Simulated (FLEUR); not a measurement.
# Collinear magnetic orders of NdTe with FLEUR

A self-consistent run ends on one state, which hangs on the start. Several orders of NdTe are started in FLEUR and their energies compared.

Method: PBE with U = 6 eV on Nd f; all-electron FLAPW, Dirac cores, scalar-relativistic bands, in FLEUR MaX-R8.1.

## (1) Starting point

Symmetry: Fm-3m, No. 225, cubic system. Conventional cell: a = 6.262 Å, b = 6.262 Å, c = 6.262 Å, α = 90.00°, β = 90.00°, γ = 90.00°. Nearest to Nd lie 6 Te at 3.13 Å. Nearest to Te lie 6 Nd at 3.13 Å. Farther neighbours and most contacts between anions are not listed.

## (2) Order 1, typed as ferro +

The parallel start comes first: it shows whether parallel moments hold. A Hubbard U acts on the open shell, since semilocal functionals spread its electrons too much.

The file n_mmp_mat seeds the f occupations with whole cubic orbitals by Hund's first rule, so that the U acts from the first pass. inpgen writes inp.xml from crystal.txt; cutoffs, mixing, functional, smearing and local orbitals are then set in the file. The k list default-1 (kpts.xml, not shown) is a Γ-centred 6×6×6 mesh; where the ranks do not divide the number of points, some are split in two of half the weight.

The input, inp.xml:

```
<?xml version="1.0" encoding="UTF-8" standalone="no"?>
<fleurInput fleurInputVersion="0.39">
   <comment>
      NdTe
   </comment>
   <calculationSetup>
      <cutoffs Kmax="3.6" Gmax="10.8" GmaxXC="10.8" numbands="0"/>
      <scfLoop itmax="130" minDistance="0.0001" maxIterBroyd="15" imix="Anderson" alpha="0.05" precondParam="0.0" spinf="2.0" sdNocoIR="T"/>
      <coreElectrons ctail="T" frcor="F" kcrel="0" coretail_lmax="0"/>
      <xcFunctional name="pbe" relativisticCorrections="F"/>
      <magnetism jspins="2"/>
      <soc l_soc="F" theta="0.0" phi="0.0" spav="F"/>
      <expertModes spex="0" secvar="F"/>
      <geometryOptimization l_f="F" forcealpha="1.0" forcemix="BFGS" epsdisp="0.00001" epsforce="0.00001"/>
      <ldaU l_linMix="F" mixParam="0.05" spinf="1.0"/>
   </calculationSetup>
   <cell>
      <bzIntegration valenceElectrons="30.0" mode="hist" fermiSmearingEnergy="0.00110248">
         <kPointListSelection listName="default-1"/>
         <xi:include xmlns:xi="http://www.w3.org/2001/XInclude" href="kpts.xml"> </xi:include>
      </bzIntegration>
      <xi:include xmlns:xi="http://www.w3.org/2001/XInclude" href="sym.xml"> </xi:include>
      <bulkLattice scale="1.0">
         <bravaisMatrix>
            <row-1>    0.0000000000000000     5.9167324961225995     5.9167324961225995</row-1>
            <row-2>    5.9167324961225995     0.0000000000000000     5.9167324961225995</row-2>
            <row-3>    5.9167324961225995     5.9167324961225995     0.0000000000000000</row-3>
         </bravaisMatrix>
      </bulkLattice>
   </cell>
   <atomSpecies>
      <species name="Neodymium 3.000" element="Nd" atomicNumber="60">
         <mtSphere radius="2.8" gridPoints="925" logIncrement="0.014"/>
         <atomicCutoffs lmax="10" lnonsphr="8"/>
         <electronConfig flipSpins="F">
            <coreConfig>(1s1/2) (2s1/2) (2p1/2) (2p3/2) (3s1/2) (3p1/2) (3p3/2) (4s1/2) (3d3/2) (3d5/2) (4p1/2) (4p3/2) (4d3/2) (4d5/2)</coreConfig>
            <valenceConfig>(5s1/2) (5p1/2) (5p3/2) (6s1/2) (4f5/2) (4f7/2)</valenceConfig>
            <stateOccupation state="(4f5/2)" spinUp="1.2142857142857" spinDown="0.5"/>
            <stateOccupation state="(4f7/2)" spinUp="2.2857142857143" spinDown="0.0"/>
         </electronConfig>
         <energyParameters s="6" p="6" d="5" f="4"/>
         <ldaU l="3" U="6.0" J="0.0" l_amf="F"/>
         <lo type="SCLO" l="0" n="5" eDeriv="0"/>
         <lo type="SCLO" l="1" n="5" eDeriv="0"/>
      </species>
      <species name="Tellurium (Te)" element="Te" atomicNumber="52">
         <mtSphere radius="2.8" gridPoints="925" logIncrement="0.014"/>
         <atomicCutoffs lmax="10" lnonsphr="8"/>
         <electronConfig flipSpins="F">
            <coreConfig>(1s1/2) (2s1/2) (2p1/2) (2p3/2) (3s1/2) (3p1/2) (3p3/2) (4s1/2) (3d3/2) (3d5/2) (4p1/2) (4p3/2)</coreConfig>
            <valenceConfig>(5s1/2) (4d3/2) (4d5/2) (5p1/2) (5p3/2)</valenceConfig>
            <stateOccupation state="(5p1/2)" spinUp="0.666667" spinDown="0.666667"/>
            <stateOccupation state="(5p3/2)" spinUp="1.333333" spinDown="1.333333"/>
         </electronConfig>
         <energyParameters s="5" p="5" d="5" f="4"/>
         <lo type="SCLO" l="2" n="4" eDeriv="0"/>
      </species>
   </atomSpecies>
   <atomGroups>
      <atomGroup species="Neodymium 3.000">
         <relPos label="                   1">.0000000000 .0000000000 .0000000000</relPos>
         <force calculate="T" relaxXYZ="TTT"/>
      </atomGroup>
      <atomGroup species="Tellurium (Te)">
         <relPos label="                   2">1.000/2.000 1.000/2.000 1.000/2.000</relPos>
         <force calculate="T" relaxXYZ="TTT"/>
      </atomGroup>
   </atomGroups>
   <output dos="F" band="F" slice="F">
      <bandDOS minEnergy="-.5*Htr" maxEnergy="0.5*Htr" sigma="0.015" storeEVData="T"/>
      <plotting iplot="0" polar="F">
         <plot TwoD="T" vec1="  1.0  0.0  0.0" vec2="  0.0  1.0  0.0" vec3="  0.0  0.0  1.0" zero="  0.0  0.0  0.0" file="plot"/>
      </plotting>
      <moessbauerParams electricFieldGradient="F" isomerShift="F" coreHyperfine="F" valenceHyperfine="F"/>
   </output>
</fleurInput>
```

The input, crystal.txt:

```
NdTe
&input film=F cartesian=F /
0.00000000000  3.13100000000  3.13100000000
3.13100000000  0.00000000000  3.13100000000
3.13100000000  3.13100000000  0.00000000000
1.8897261246
1.0 1.0 1.0

2
60 0.00000000000  0.00000000000  0.00000000000 : 3.000
52 0.50000000000  0.50000000000  0.50000000000

&kpt div1=6 div2=6 div3=6 gamma=T /
```

Started as:

```bash
$ OMP_NUM_THREADS=1 inpgen -f crystal.txt > inpgen.log  # inp.xml is then edited as shown
$ OMP_NUM_THREADS=1 mpirun -n 4 fleur_MPI > fleur.log
```

Output:

```text
Welcome to FLEUR        (www.flapw.de)
      MaX-Release 8.1          (www.max-centre.eu)

 ========== k-point set info ==========
 Selected k-point list: default-1
 k-point list type: mesh
 6 x 6 x 6
 Number of k points: 16

 ------------Calculation Setup---------------------------
 Number of MPI-tasks      :            4
 Number of PE/node        :            4
 Number of OMP-threads    :            1
 k-points in parallel     :            4
 pe's per k-point         :            1
 No of k-point loops      :            4
 Eigenvalue solver        :       lapack
 Number of basis functions:          352
 Approximate size of matrices (H+S) per k-point:         0.002 GB
 --------------------------------------------------------
 Iteration:     1   Distance:      30.09595169 me/bohr^3
 Iteration:     2   Distance:      28.24035838 me/bohr^3
 Iteration:     3   Distance:      19.69484689 me/bohr^3
 Iteration:     4   Distance:      27.27349912 me/bohr^3
 Iteration:     5   Distance:      34.21317810 me/bohr^3
 Iteration:     6   Distance:      21.35764487 me/bohr^3
 Iteration:     7   Distance:       2.58009962 me/bohr^3
 Iteration:     8   Distance:       2.11312714 me/bohr^3
 Iteration:     9   Distance:       0.68777724 me/bohr^3
 Iteration:    10   Distance:       0.58577412 me/bohr^3
 Iteration:    11   Distance:       0.56618747 me/bohr^3
 Iteration:    12   Distance:       0.58347584 me/bohr^3
 Iteration:    13   Distance:       0.37549037 me/bohr^3
 Iteration:    14   Distance:       0.40381318 me/bohr^3
 Iteration:    15   Distance:       0.23131819 me/bohr^3
 Iteration:    16   Distance:       0.19319846 me/bohr^3
 Iteration:    17   Distance:       0.10290186 me/bohr^3
 Iteration:    18   Distance:       0.05875929 me/bohr^3
 Iteration:    19   Distance:       0.01646683 me/bohr^3
 Iteration:    20   Distance:       0.00588488 me/bohr^3
 Iteration:    21   Distance:       0.00898591 me/bohr^3
 Iteration:    22   Distance:       0.00409265 me/bohr^3
 Iteration:    23   Distance:       0.00190693 me/bohr^3
 Iteration:    24   Distance:       0.00048320 me/bohr^3
 Iteration:    25   Distance:       0.00092809 me/bohr^3
 Iteration:    26   Distance:       0.00003200 me/bohr^3

 ********************************************************************
 Run finished successfully
 Stop message:
   all done
 ********************************************************************

--- out.xml (last complete iteration) ---
<iteration numberForCurrentRun="   26" overallNumber="   26">
         [... left out ...]
         <bandgap value="0.0266590293" units="eV"/>
         <sumValenceSingleParticleEnergies value="-12.7208165574" units="Htr"/>
         <FermiEnergy value="0.3574971254" units="Htr"/>
         <valenceDensity>
            <mtCharges spin="1">
               <mtCharge atomType="1" total="7.4595077" s="1.0389430" p="2.9139256" d="0.4524887" f="3.0516394"/>
               <mtCharge atomType="2" total="7.3676878" s="0.8084988" p="1.5068778" d="5.0424787" f="0.0075522"/>
            </mtCharges>
            <mtCharges spin="2">
               <mtCharge atomType="1" total="4.3720961" s="1.0354064" p="2.9010235" d="0.3890055" f="0.0440422"/>
               <mtCharge atomType="2" total="7.3981693" s="0.8111706" p="1.5399101" d="5.0387074" f="0.0065278"/>
            </mtCharges>
            <spinDependentCharge spin="1" total="16.5578249" interstitial="1.7306294" mtSpheres="14.8271955"/>
            <spinDependentCharge spin="2" total="13.4421751" interstitial="1.6719098" mtSpheres="11.7702654"/>
            <totalCharge value="30.0000000001"/>
         </valenceDensity>
         [... left out ...]
         <allElectronCharges>
            <spinDependentCharge spin="1" total="57.5578249" interstitial="1.7307220" mtSpheres="55.8271029"/>
            <spinDependentCharge spin="2" total="54.4421751" interstitial="1.6720048" mtSpheres="52.7701703"/>
            <totalCharge value="111.9999999804"/>
         </allElectronCharges>
         <magneticMomentsInMTSpheres units="muBohr">
            <globalMagMoment atomType="1" vec="0.00000   0.00000   3.08741"/>
            <localMagMoment atomType="1" vec="0.00000   0.00000   3.08741"/>
            <globalMagMoment atomType="2" vec="0.00000   0.00000  -0.03048"/>
            <localMagMoment atomType="2" vec="0.00000   0.00000  -0.03048"/>
         </magneticMomentsInMTSpheres>
         <moessbauerParams unitsHFF="kG" unitsIS="e/bohr^3" unitsEFG="Htr/bohr^2">
         </moessbauerParams>
         <totalEnergy value="   -16427.0530860618" units="Htr">
            <sumOfEigenvalues value="   -10063.5138059929">
               <coreElectrons value="-10050.7929894354"/>
               <valenceElectrons value="-12.7208165574"/>
            </sumOfEigenvalues>
            <densityCoulombPotentialIntegral value="-27115.8739669595"/>
            <densityEffectivePotentialIntegral value="-27637.5166046078"/>
            <chargeDenXCDenIntegral value="-399.4353001758"/>
            <FockExchangeEnergyValence value="0.0000000000"/>
            <FockExchangeEnergyCore value="0.0000000000"/>
            <atomTypeDependentContributions atomType="1">
               <electronNucleiInteractionDifferentMTs value="11744.6585456897"/>
               <MadelungTerm value="-30.5510008378"/>
            </atomTypeDependentContributions>
            <atomTypeDependentContributions atomType="2">
               <electronNucleiInteractionDifferentMTs value="8249.0515770083"/>
               <MadelungTerm value="-19.7459030224"/>
            </atomTypeDependentContributions>
            <dftUCorrection value="-0.3234255370"/>
            <tkbTimesEntropy value="0.0001909095"/>
            <freeEnergy value="-16427.0532769713"/>
            <extrapolationTo0K value="-16427.0531815166"/>
         </totalEnergy>
         <ldaUDensityMatrix>
            <densityMatrixFor spin="1" atomType="1" uIndex="1" l="3" U="6.00000000" J="0.00000000">
               (+0.38747,+0.00000) (+0.00000,+0.00000) (+0.00000,+0.00000) (+0.00000,+0.00000) (-0.46551,+0.00000) (+0.00000,+0.00000) (+0.00000,+0.00000)
               (+0.00000,+0.00000) (+0.49704,+0.00000) (+0.00000,+0.00000) (+0.00000,+0.00000) (+0.00000,+0.00000) (+0.49140,+0.00000) (+0.00000,+0.00000)
               (+0.00000,+0.00000) (+0.00000,+0.00000) (+0.62786,+0.00000) (+0.00000,+0.00000) (+0.00000,+0.00000) (+0.00000,+0.00000) (-0.46551,+0.00000)
               (+0.00000,+0.00000) (+0.00000,+0.00000) (+0.00000,+0.00000) (+0.02689,+0.00000) (+0.00000,+0.00000) (+0.00000,+0.00000) (+0.00000,+0.00000)
               (-0.46551,+0.00000) (+0.00000,+0.00000) (+0.00000,+0.00000) (+0.00000,+0.00000) (+0.62786,+0.00000) (+0.00000,+0.00000) (+0.00000,+0.00000)
               (+0.00000,+0.00000) (+0.49140,+0.00000) (+0.00000,+0.00000) (+0.00000,+0.00000) (+0.00000,+0.00000) (+0.49704,+0.00000) (+0.00000,+0.00000)
               (+0.00000,+0.00000) (+0.00000,+0.00000) (-0.46551,+0.00000) (+0.00000,+0.00000) (+0.00000,+0.00000) (+0.00000,+0.00000) (+0.38747,+0.00000)
            </densityMatrixFor>
            <densityMatrixFor spin="2" atomType="1" uIndex="1" l="3" U="6.00000000" J="0.00000000">
               (+0.00787,+0.00000) (+0.00000,+0.00000) (+0.00000,+0.00000) (+0.00000,+0.00000) (+0.00346,+0.00000) (+0.00000,+0.00000) (+0.00000,+0.00000)
               (+0.00000,+0.00000) (+0.00280,+0.00000) (+0.00000,+0.00000) (+0.00000,+0.00000) (+0.00000,+0.00000) (+0.00060,+0.00000) (+0.00000,+0.00000)
               (+0.00000,+0.00000) (+0.00000,+0.00000) (+0.00608,+0.00000) (+0.00000,+0.00000) (+0.00000,+0.00000) (+0.00000,+0.00000) (+0.00346,+0.00000)
               (+0.00000,+0.00000) (+0.00000,+0.00000) (+0.00000,+0.00000) (+0.01054,+0.00000) (+0.00000,+0.00000) (+0.00000,+0.00000) (+0.00000,+0.00000)
               (+0.00346,+0.00000) (+0.00000,+0.00000) (+0.00000,+0.00000) (+0.00000,+0.00000) (+0.00608,+0.00000) (+0.00000,+0.00000) (+0.00000,+0.00000)
               (+0.00000,+0.00000) (+0.00060,+0.00000) (+0.00000,+0.00000) (+0.00000,+0.00000) (+0.00000,+0.00000) (+0.00280,+0.00000) (+0.00000,+0.00000)
               (+0.00000,+0.00000) (+0.00000,+0.00000) (+0.00346,+0.00000) (+0.00000,+0.00000) (+0.00000,+0.00000) (+0.00000,+0.00000) (+0.00787,+0.00000)
            </densityMatrixFor>
         </ldaUDensityMatrix>
         <ldaUDensityMatrixConvergence>
            <distance spin="1" distance="0.000002"/>
            <distance spin="2" distance="0.000000"/>
         </ldaUDensityMatrixConvergence>
         <densityConvergence units="me/bohr^3">
            <chargeDensity spin="1" distance="0.0000253231"/>
            <chargeDensity spin="2" distance="0.0000158081"/>
            <overallChargeDensity distance="0.0000275415"/>
            <spinDensity distance="0.0000319964"/>
         </densityConvergence>
      </iteration>
```

The job ended after 15 s (4 MPI ranks of Intel Xeon 6975P-C (Granite Rapids), shared host; peak memory 0.28 GiB).

Read from the output:

| Quantity | Value |
| --- | --- |
| free energy | -447002.8916 eV |
| program's band gap on this mesh (in a metal only a level spacing) | 0.02666 eV |
| magnetization | 3.116 μB |
| final state | ferromagnetic |
| largest moment | 3.087 μB |

After 26 cycles the largest moment stands at 3.09 μB.

(Part 1 of 3 ends here.)

[Logs and program files are shortened in this print: banners, set-up blocks, solver, clock and traceback lines can be left out without a mark of their own.]

[Logs are printed without paths, hosts, clocks, repeated set-up lines and the standing remarks that a program may print on its own settings, such as how far it seeks lower states.]

[Hosts, paths, dates, database ids (printed as entryN), source tags and the programs' standing remarks are cut or masked in the printed files.]

[Where a cell is said to come from a database of computed structures, the database is the Materials Project.]
